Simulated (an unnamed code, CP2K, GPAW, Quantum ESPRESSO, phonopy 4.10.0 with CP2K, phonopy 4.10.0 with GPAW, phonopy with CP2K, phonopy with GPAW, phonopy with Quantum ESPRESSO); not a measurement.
# AlN (Fm-3m): frozen phonons in the unit cell, part 2 of 2

Aim: the zone-centre modes of AlN (Fm-3m) from the forces on displaced atoms, in more than one program.

Quantum ESPRESSO 7.5; DFT LDA, scalar-relativistic, plane waves, PseudoDojo norm-conserving pseudopotentials (first level; the others are named where they enter).

So far, highest optical zone-centre mode (no LO-TO term) (cm⁻¹): step 5 (force constants by phonopy, Quantum ESPRESSO LDA (own cell)) 484.

### 8. From forces to phonons, GPAW LDA (own cell)

Level of this step: DFT LDA, scalar-relativistic, plane waves, GPAW PAW setups (phonopy 4.10.0 with GPAW).

The input, phonons.py:

```python
import numpy as np
import phonopy

ph = phonopy.load('phonopy_disp.yaml', produce_fc=False, is_nac=False)
f = np.load('forces.npy')
ph.forces = f - f.mean(axis=1, keepdims=True)
ph.produce_force_constants()
ph.symmetrize_force_constants()
ph.run_qpoints([[0, 0, 0]])
print('THz', np.round(ph.qpoints.frequencies[0], 3))
ph.set_irreps([0, 0, 0], degeneracy_tolerance=0.05)
ph.show_irreps()
```

The run is started by

```
$ python phonons.py
```

Log:

```text
THz [ 0.     0.     0.    14.367 14.367 14.367]

-------------------------------
  Irreducible representations
-------------------------------
q-point: [0. 0. 0.]
Point group: m-3m
Point group at q-point: m-3m

Original rotation matrices:

     1         2         3         4         5         6
 --------  --------  --------  --------  --------  --------
  1  0  0  -1  0  0   1  1  1  -1 -1 -1   0  1  0   0 -1  0
  0  1  0   0 -1  0   0  0 -1   0  0  1   1  0  0  -1  0  0
  0  0  1   0  0 -1  -1  0  0   1  0  0  -1 -1 -1   1  1  1

     7         8         9        10        11        12
 --------  --------  --------  --------  --------  --------
  0  0 -1   0  0  1   0  0  1   0  0 -1  -1  0  0   1  0  0
  1  1  1  -1 -1 -1  -1 -1 -1   1  1  1   0 -1  0   0  1  0
  0 -1  0   0  1  0   1  0  0  -1  0  0   1  1  1  -1 -1 -1

    13        14        15        16        17        18
 --------  --------  --------  --------  --------  --------
 -1 -1 -1   1  1  1   0 -1  0   0  1  0   0  0  1   0  0 -1
  0  0  1   0  0 -1  -1  0  0   1  0  0   0  1  0   0 -1  0
  0  1  0   0 -1  0   0  0 -1   0  0  1  -1 -1 -1   1  1  1

    19        20        21        22        23        24
 --------  --------  --------  --------  --------  --------
 -1  0  0   1  0  0  -1 -1 -1   1  1  1   0 -1  0   0  1  0
  0  0 -1   0  0  1   1  0  0  -1  0  0   1  1  1  -1 -1 -1
  0 -1  0   0  1  0   0  0  1   0  0 -1  -1  0  0   1  0  0

    25        26        27        28        29        30
 --------  --------  --------  --------  --------  --------
  1  0  0  -1  0  0   1  1  1  -1 -1 -1   0  1  0   0 -1  0
 -1 -1 -1   1  1  1   0 -1  0   0  1  0   0  0  1   0  0 -1
  0  1  0   0 -1  0   0  0 -1   0  0  1   1  0  0  -1  0  0

    31        32        33        34        35        36
 --------  --------  --------  --------  --------  --------
  0  0 -1   0  0  1  -1 -1 -1   1  1  1   0 -1  0   0  1  0
[...]
37        38        39        40        41        42
 --------  --------  --------  --------  --------  --------
[...]
43        44        45        46        47        48
 --------  --------  --------  --------  --------  --------
[...]
Transformation matrix:

-0.500  0.000 -0.500
 0.000  0.500  0.500
 0.500  0.500  0.000

Rotation matrices after transformation matrix:

     E         i        C4        S4       C4^2       sgh
 --------  --------  --------  --------  --------  --------
[...]
C4        S4       C4^2       sgh       C2        sgd
 --------  --------  --------  --------  --------  --------
[...]
C4^2       sgh       C2        sgd       C3        S6
 --------  --------  --------  --------  --------  --------
[...]
C2        sgd       C3        S6        C4        S4
 --------  --------  --------  --------  --------  --------
[...]
C3        S6        C2        sgd       C3        S6
 --------  --------  --------  --------  --------  --------
[...]
C4        S4        C3        S6        C4        S4
 --------  --------  --------  --------  --------  --------
[...]
0  1  0   0 -1  0   0  0  1   0  0 -1   0  0  1   0  0 -1
  1  0  0  -1  0  0   1  0  0  -1  0  0   0 -1  0   0  1  0

    C3        S6        C2        sgd       C3        S6
 --------  --------  --------  --------  --------  --------
  0 -1  0   0  1  0  -1  0  0   1  0  0   0 -1  0   0  1  0
  0  0  1   0  0 -1   0  0  1   0  0 -1   0  0 -1   0  0  1
 -1  0  0   1  0  0   0  1  0   0 -1  0   1  0  0  -1  0  0

    C2        sgd       C3        S6        C4        S4
 --------  --------  --------  --------  --------  --------
 -1  0  0   1  0  0   0  1  0   0 -1  0   1  0  0  -1  0  0
  0  0 -1   0  0  1   0  0 -1   0  0  1   0  0 -1   0  0  1
  0 -1  0   0  1  0  -1  0  0   1  0  0   0  1  0   0 -1  0

Character table:

  1 (  -0.000): T1u
    ( 3,   0.0) ( 3, 180.0) ( 1,   0.0) ( 1, 180.0) ( 1, 180.0) ( 1,   0.0)
    ( 1,   0.0) ( 1, 180.0) ( 1, 180.0) ( 1,   0.0) ( 1, 180.0) ( 1,   0.0)
    ( 1, 180.0) ( 1,   0.0) ( 1, 180.0) ( 1,   0.0) ( 0,   0.0) ( 0,   0.0)
    ( 1, 180.0) ( 1,   0.0) ( 0,   0.0) ( 0,   0.0) ( 1,   0.0) ( 1, 180.0)
    ( 0,   0.0) ( 0,   0.0) ( 1, 180.0) ( 1,   0.0) ( 0,   0.0) ( 0,   0.0)
    ( 1,   0.0) ( 1, 180.0) ( 0,   0.0) ( 0,   0.0) ( 1,   0.0) ( 1, 180.0)
    ( 0,   0.0) ( 0,   0.0) ( 1, 180.0) ( 1,   0.0) ( 0,   0.0) ( 0,   0.0)
    ( 1, 180.0) ( 1,   0.0) ( 0,   0.0) ( 0,   0.0) ( 1,   0.0) ( 1, 180.0)

  4 (  14.367): T1u
    ( 3,   0.0) ( 3, 180.0) ( 1,   0.0) ( 1, 180.0) ( 1, 180.0) ( 1,   0.0)
    ( 1,   0.0) ( 1, 180.0) ( 1, 180.0) ( 1,   0.0) ( 1, 180.0) ( 1,   0.0)
    ( 1, 180.0) ( 1,   0.0) ( 1, 180.0) ( 1,   0.0) ( 0,   0.0) ( 0,   0.0)
    ( 1, 180.0) ( 1,   0.0) ( 0,   0.0) ( 0,   0.0) ( 1,   0.0) ( 1, 180.0)
    ( 0,   0.0) ( 0,   0.0) ( 1, 180.0) ( 1,   0.0) ( 0,   0.0) ( 0,   0.0)
    ( 1,   0.0) ( 1, 180.0) ( 0,   0.0) ( 0,   0.0) ( 1,   0.0) ( 1, 180.0)
    ( 0,   0.0) ( 0,   0.0) ( 1, 180.0) ( 1,   0.0) ( 0,   0.0) ( 0,   0.0)
    ( 1, 180.0) ( 1,   0.0) ( 0,   0.0) ( 0,   0.0) ( 1,   0.0) ( 1, 180.0)
```

Numbers from this step:

| Property | Result |
| --- | --- |
| highest optical zone-centre mode (no LO-TO term) | 479.2 cm⁻¹ |
| lowest optical zone-centre mode | 479.2 cm⁻¹ |

No LO-TO term; unit eigenvectors of the mass-weighted matrix. Modes at Γ, with each element's share of the kinetic energy:

```csv
mode,frequency (cm⁻¹),symmetry,Al %,N %
1,0.0,T1u,66,34
2,0.0,T1u,66,34
3,0.0,T1u,66,34
4,479.2,T1u,34,66
5,479.2,T1u,34,66
6,479.2,T1u,34,66
```

The highest optical mode goes from 484 cm⁻¹ in the first level to 479 cm⁻¹, in a cell 1.1 % larger, which alone would push it that way.

### 9. Side by side: Quantum ESPRESSO LDA PseudoDojo 72 (own cell) and GPAW LDA 650 (own cell)

Both runs label their modes, so like is set beside like.

Worked out from the results:

| Item | Value |
| --- | --- |
| root-mean-square difference | 5 cm⁻¹ |
| largest difference | 5 cm⁻¹ |

Optical modes, paired by symmetry label. Frequencies side by side, by row:

```csv
q (reciprocal lattice),mode,Quantum ESPRESSO LDA PseudoDojo 72 (own cell) (cm⁻¹),GPAW LDA 650 (own cell) (cm⁻¹)
0 0 0,4,484.2,479.2
0 0 0,5,484.2,479.2
0 0 0,6,484.2,479.2
```

The largest difference on the solved modes is 5.0 cm⁻¹, 1.0 % of the first level's highest frequency, on a mode that goes from 484 to 479 cm⁻¹.

### 10. Displaced cells, CP2K LDA DZVP-MOLOPT-SR-GTH

Gaussian orbitals (DZVP-MOLOPT-SR-GTH) carry the states and a plane-wave grid the density; both limit the forces.

This step: DFT LDA, Gaussian and plane waves, DZVP-MOLOPT-SR-GTH basis, GTH pseudopotentials (CP2K 2026.2).

The input, forces.py:

```python
import os
import numpy as np
from ase.io import read, write
from ase.units import Rydberg
from ase.calculators.cp2k import CP2K
from glob import glob

INP = '''&FORCE_EVAL
 &DFT
  &XC
   &XC_FUNCTIONAL PADE
   &END
  &END
  &MGRID
   REL_CUTOFF 60
  &END
  &QS
   EPS_DEFAULT 1E-12
  &END
  &KPOINTS
   SCHEME MONKHORST-PACK 8 8 8
   GAMMA_CENTERED T
  &END
  &SCF
   EPS_SCF 2E-8
   SCF_GUESS ATOMIC
   ADDED_MOS 8
   &DIAGONALIZATION
   &END
   &MIXING
    METHOD BROYDEN_MIXING
    ALPHA 0.2
    NBUFFER 10
   &END
   &SMEAR
    METHOD FERMI_DIRAC
    ELECTRONIC_TEMPERATURE 300
   &END
  &END
 &END
&END'''

def calculator(label):
    return CP2K(command='mpirun -n 2 cp2k.psmp -s', label=label, xc=None, basis_set='DZVP-MOLOPT-SR-GTH', basis_set_file='BASIS_MOLOPT',
                potential_file='GTH_POTENTIALS', pseudo_potential='GTH-PADE', cutoff=1200 * Rydberg, max_scf=200,
                stress_tensor=False, print_level='MEDIUM', inp=INP)

forces = []
for name in sorted(glob('POSCAR-*')):
    atoms = read(name, format='vasp')
    atoms.calc = calculator(name.replace('POSCAR', 'disp'))
    forces.append(atoms.get_forces())
    print(name, 'energy', round(atoms.get_potential_energy(), 6), 'eV  largest force', round(float(abs(forces[-1]).max()), 5), 'eV/A', flush=True)
    atoms.calc.close()
np.save('forces.npy', np.array(forces))
```

The input, POSCAR:

```
Al N 
 1.0000000000000000
    -2.0018036000000001    0.0000000000000000    2.0018036000000001
     0.0000000000000000    2.0018036000000001    2.0018036000000001
    -2.0018036000000001    2.0018036000000001    0.0000000000000000
 Al  N  
   1   1
Direct
  0.5000000000000000  0.5000000000000000  0.5000000000000000
 -0.0000000000000000  0.0000000000000000 -0.0000000000000000
```

The input, displace.py:

```python
import phonopy
from phonopy.interface.calculator import read_crystal_structure, write_supercells_with_displacements

cell, info = read_crystal_structure('POSCAR', interface_mode='vasp')
ph = phonopy.Phonopy(cell, supercell_matrix=[1, 1, 1], primitive_matrix='P')
ph.generate_displacements(distance=0.02)
write_supercells_with_displacements('vasp', ph.supercell, ph.supercells_with_displacements)
ph.save('phonopy_disp.yaml')
print(len(ph.supercells_with_displacements), 'displaced supercells of', len(ph.supercell), 'atoms')
```

The run is started by

```
$ python displace.py
$ python forces.py
```

Log:

```text
POSCAR-001 energy -330.7218 eV  largest force 0.10877 eV/A
POSCAR-002 energy -330.721792 eV  largest force 0.10891 eV/A
```

Worked out from the results:

* net force left over, by displaced cell: 0, 1.40e-4 eV/Å

The largest force component is 0.11 eV/Å.

### 11. Force constants by phonopy, CP2K LDA DZVP-MOLOPT-SR-GTH

phonons.py is that of step 8.

The run is started by

```
$ python phonons.py
```

Log:

```text
THz [-0.     0.     0.    14.281 14.281 14.281]

-------------------------------
  Irreducible representations
-------------------------------
q-point: [0. 0. 0.]
Point group: m-3m
Point group at q-point: m-3m

Original rotation matrices:

     1         2         3         4         5         6
 --------  --------  --------  --------  --------  --------
  1  0  0  -1  0  0   1  1  1  -1 -1 -1   0  1  0   0 -1  0
  0  1  0   0 -1  0   0  0 -1   0  0  1   1  0  0  -1  0  0
  0  0  1   0  0 -1  -1  0  0   1  0  0  -1 -1 -1   1  1  1

     7         8         9        10        11        12
 --------  --------  --------  --------  --------  --------
[...]
13        14        15        16        17        18
 --------  --------  --------  --------  --------  --------
[...]
37        38        39        40        41        42
[...]
43        44        45        46        47        48
[...]
Transformation matrix:

-0.500  0.000 -0.500
 0.000  0.500  0.500
 0.500  0.500  0.000

[...]
C4        S4       C4^2       sgh       C2        sgd
[...]
C4^2       sgh       C2        sgd       C3        S6
[...]
C2        sgd       C3        S6        C4        S4
[...]
C3        S6        C2        sgd       C3        S6
[...]
C4        S4        C3        S6        C4        S4
[...]
C3        S6        C2        sgd       C3        S6
 --------  --------  --------  --------  --------  --------
[...]
C2        sgd       C3        S6        C4        S4
 --------  --------  --------  --------  --------  --------
[...]
0  0 -1   0  0  1   0  0 -1   0  0  1   0  0 -1   0  0  1
  0 -1  0   0  1  0  -1  0  0   1  0  0   0  1  0   0 -1  0

Character table:

  1 (  -0.000): T1u
    ( 3,   0.0) ( 3, 180.0) ( 1,   0.0) ( 1, 180.0) ( 1, 180.0) ( 1,   0.0)
    ( 1,   0.0) ( 1, 180.0) ( 1, 180.0) ( 1,   0.0) ( 1, 180.0) ( 1,   0.0)
    ( 1, 180.0) ( 1,   0.0) ( 1, 180.0) ( 1,   0.0) ( 0,   0.0) ( 0,   0.0)
[...]
4 (  14.281): T1u
[...]
( 0,   0.0) ( 0,   0.0) ( 1, 180.0) ( 1,   0.0) ( 0,   0.0) ( 0,   0.0)
    ( 1, 180.0) ( 1,   0.0) ( 0,   0.0) ( 0,   0.0) ( 1,   0.0) ( 1, 180.0)
```

Worked out from the results:

```
highest optical zone-centre mode (no LO-TO term) : 476.4 cm⁻¹
lowest optical zone-centre mode                  : 476.4 cm⁻¹
```

No LO-TO term; unit eigenvectors of the mass-weighted matrix. Modes at Γ, with each element's share of the kinetic energy:

```csv
mode,frequency (cm⁻¹),symmetry,Al %,N %
1,0.0,T1u,66,34
2,0.0,T1u,66,34
3,0.0,T1u,66,34
4,476.4,T1u,34,66
5,476.4,T1u,34,66
6,476.4,T1u,34,66
```

The highest optical mode goes from 484 cm⁻¹ in the first level to 476 cm⁻¹ in the same cell.

### 12. The two compared: Quantum ESPRESSO LDA PseudoDojo 72 (own cell) and CP2K LDA DZVP-MOLOPT-SR-GTH 1200

Numbers from this step:

```
root-mean-square difference : 7.87 cm⁻¹
largest difference          : 7.87 cm⁻¹
```

Optical modes, paired by symmetry label. Frequencies side by side, by row:

```csv
q (reciprocal lattice),mode,Quantum ESPRESSO LDA PseudoDojo 72 (own cell) (cm⁻¹),CP2K LDA DZVP-MOLOPT-SR-GTH 1200 (cm⁻¹)
0 0 0,4,484.2,476.4
0 0 0,5,484.2,476.4
0 0 0,6,484.2,476.4
```

The largest difference on the solved modes is 7.9 cm⁻¹, 1.6 % of the first level's highest frequency, on a mode that goes from 484 to 476 cm⁻¹.

### 13. All levels side by side

Results are set side by side.

Optical modes at the zone centre, no LO-TO term. Levels:

```csv
level,volume (Å³/atom),highest (cm⁻¹),median (cm⁻¹),lowest optical (cm⁻¹),imaginary modes
Quantum ESPRESSO LDA PseudoDojo 72 (own cell),8.022,484.2,484.2,484.2,0
GPAW LDA 650 (own cell),8.112,479.2,479.2,479.2,0
CP2K LDA DZVP-MOLOPT-SR-GTH 1200,8.022,476.4,476.4,476.4,0
```

The highest mode spans 476.4 to 484.2 cm⁻¹ over the rows.

### 14. Summary of results

```
space group after relaxation                                                   : Fm-3m
highest and lowest optical mode, Quantum ESPRESSO LDA PseudoDojo 72 (own cell) : 484 and 484 cm⁻¹
highest and lowest optical mode, GPAW LDA 650 (own cell)                       : 479 and 479 cm⁻¹
highest and lowest optical mode, CP2K LDA DZVP-MOLOPT-SR-GTH 1200              : 476 and 476 cm⁻¹
highest optical zone-centre mode (no LO-TO term) (first level)                 : 484.2 cm⁻¹
```

What this shows: With Quantum ESPRESSO LDA the optical modes of AlN at the zone centre lie at 484 cm⁻¹, so it is stable at Γ. Without the LO-TO term the highest polar mode is the transverse one. In the first level's cell, CP2K LDA DZVP-MOLOPT-SR-GTH 1200 misses Quantum ESPRESSO LDA PseudoDojo 72 by 1.6 % of its highest frequency (root mean square). Each in its own relaxed cell, GPAW LDA 650 misses Quantum ESPRESSO LDA PseudoDojo 72 by 1.0 % of its highest frequency (root mean square). GPAW LDA 650 (own cell) and CP2K LDA DZVP-MOLOPT-SR-GTH 1200 stand 0.59 % apart by the same measure, nearer to each other than either is to the first. No row of the table has an imaginary mode at the zone centre; other wavevectors were not solved. No LO-TO term was added to the displaced-cell results, so polar modes near Γ lack their splitting. These are harmonic frequencies at zero temperature: anharmonic shifts and linewidths and thermal expansion are left out. The unnamed code's run uses PAW files made for PBE under another functional. The structure comes from a database and need not be the phase that is stable at ambient conditions.

[Host names and launcher messages were left out of these logs when they were recorded.]

[Logs are printed without paths, hosts, clocks, repeated set-up lines and the standing remarks that a program may print on its own settings, such as how far it seeks lower states.]

[Hosts, paths, dates, database ids (printed as entryN), source tags and the programs' standing remarks are cut or masked in the printed files.]
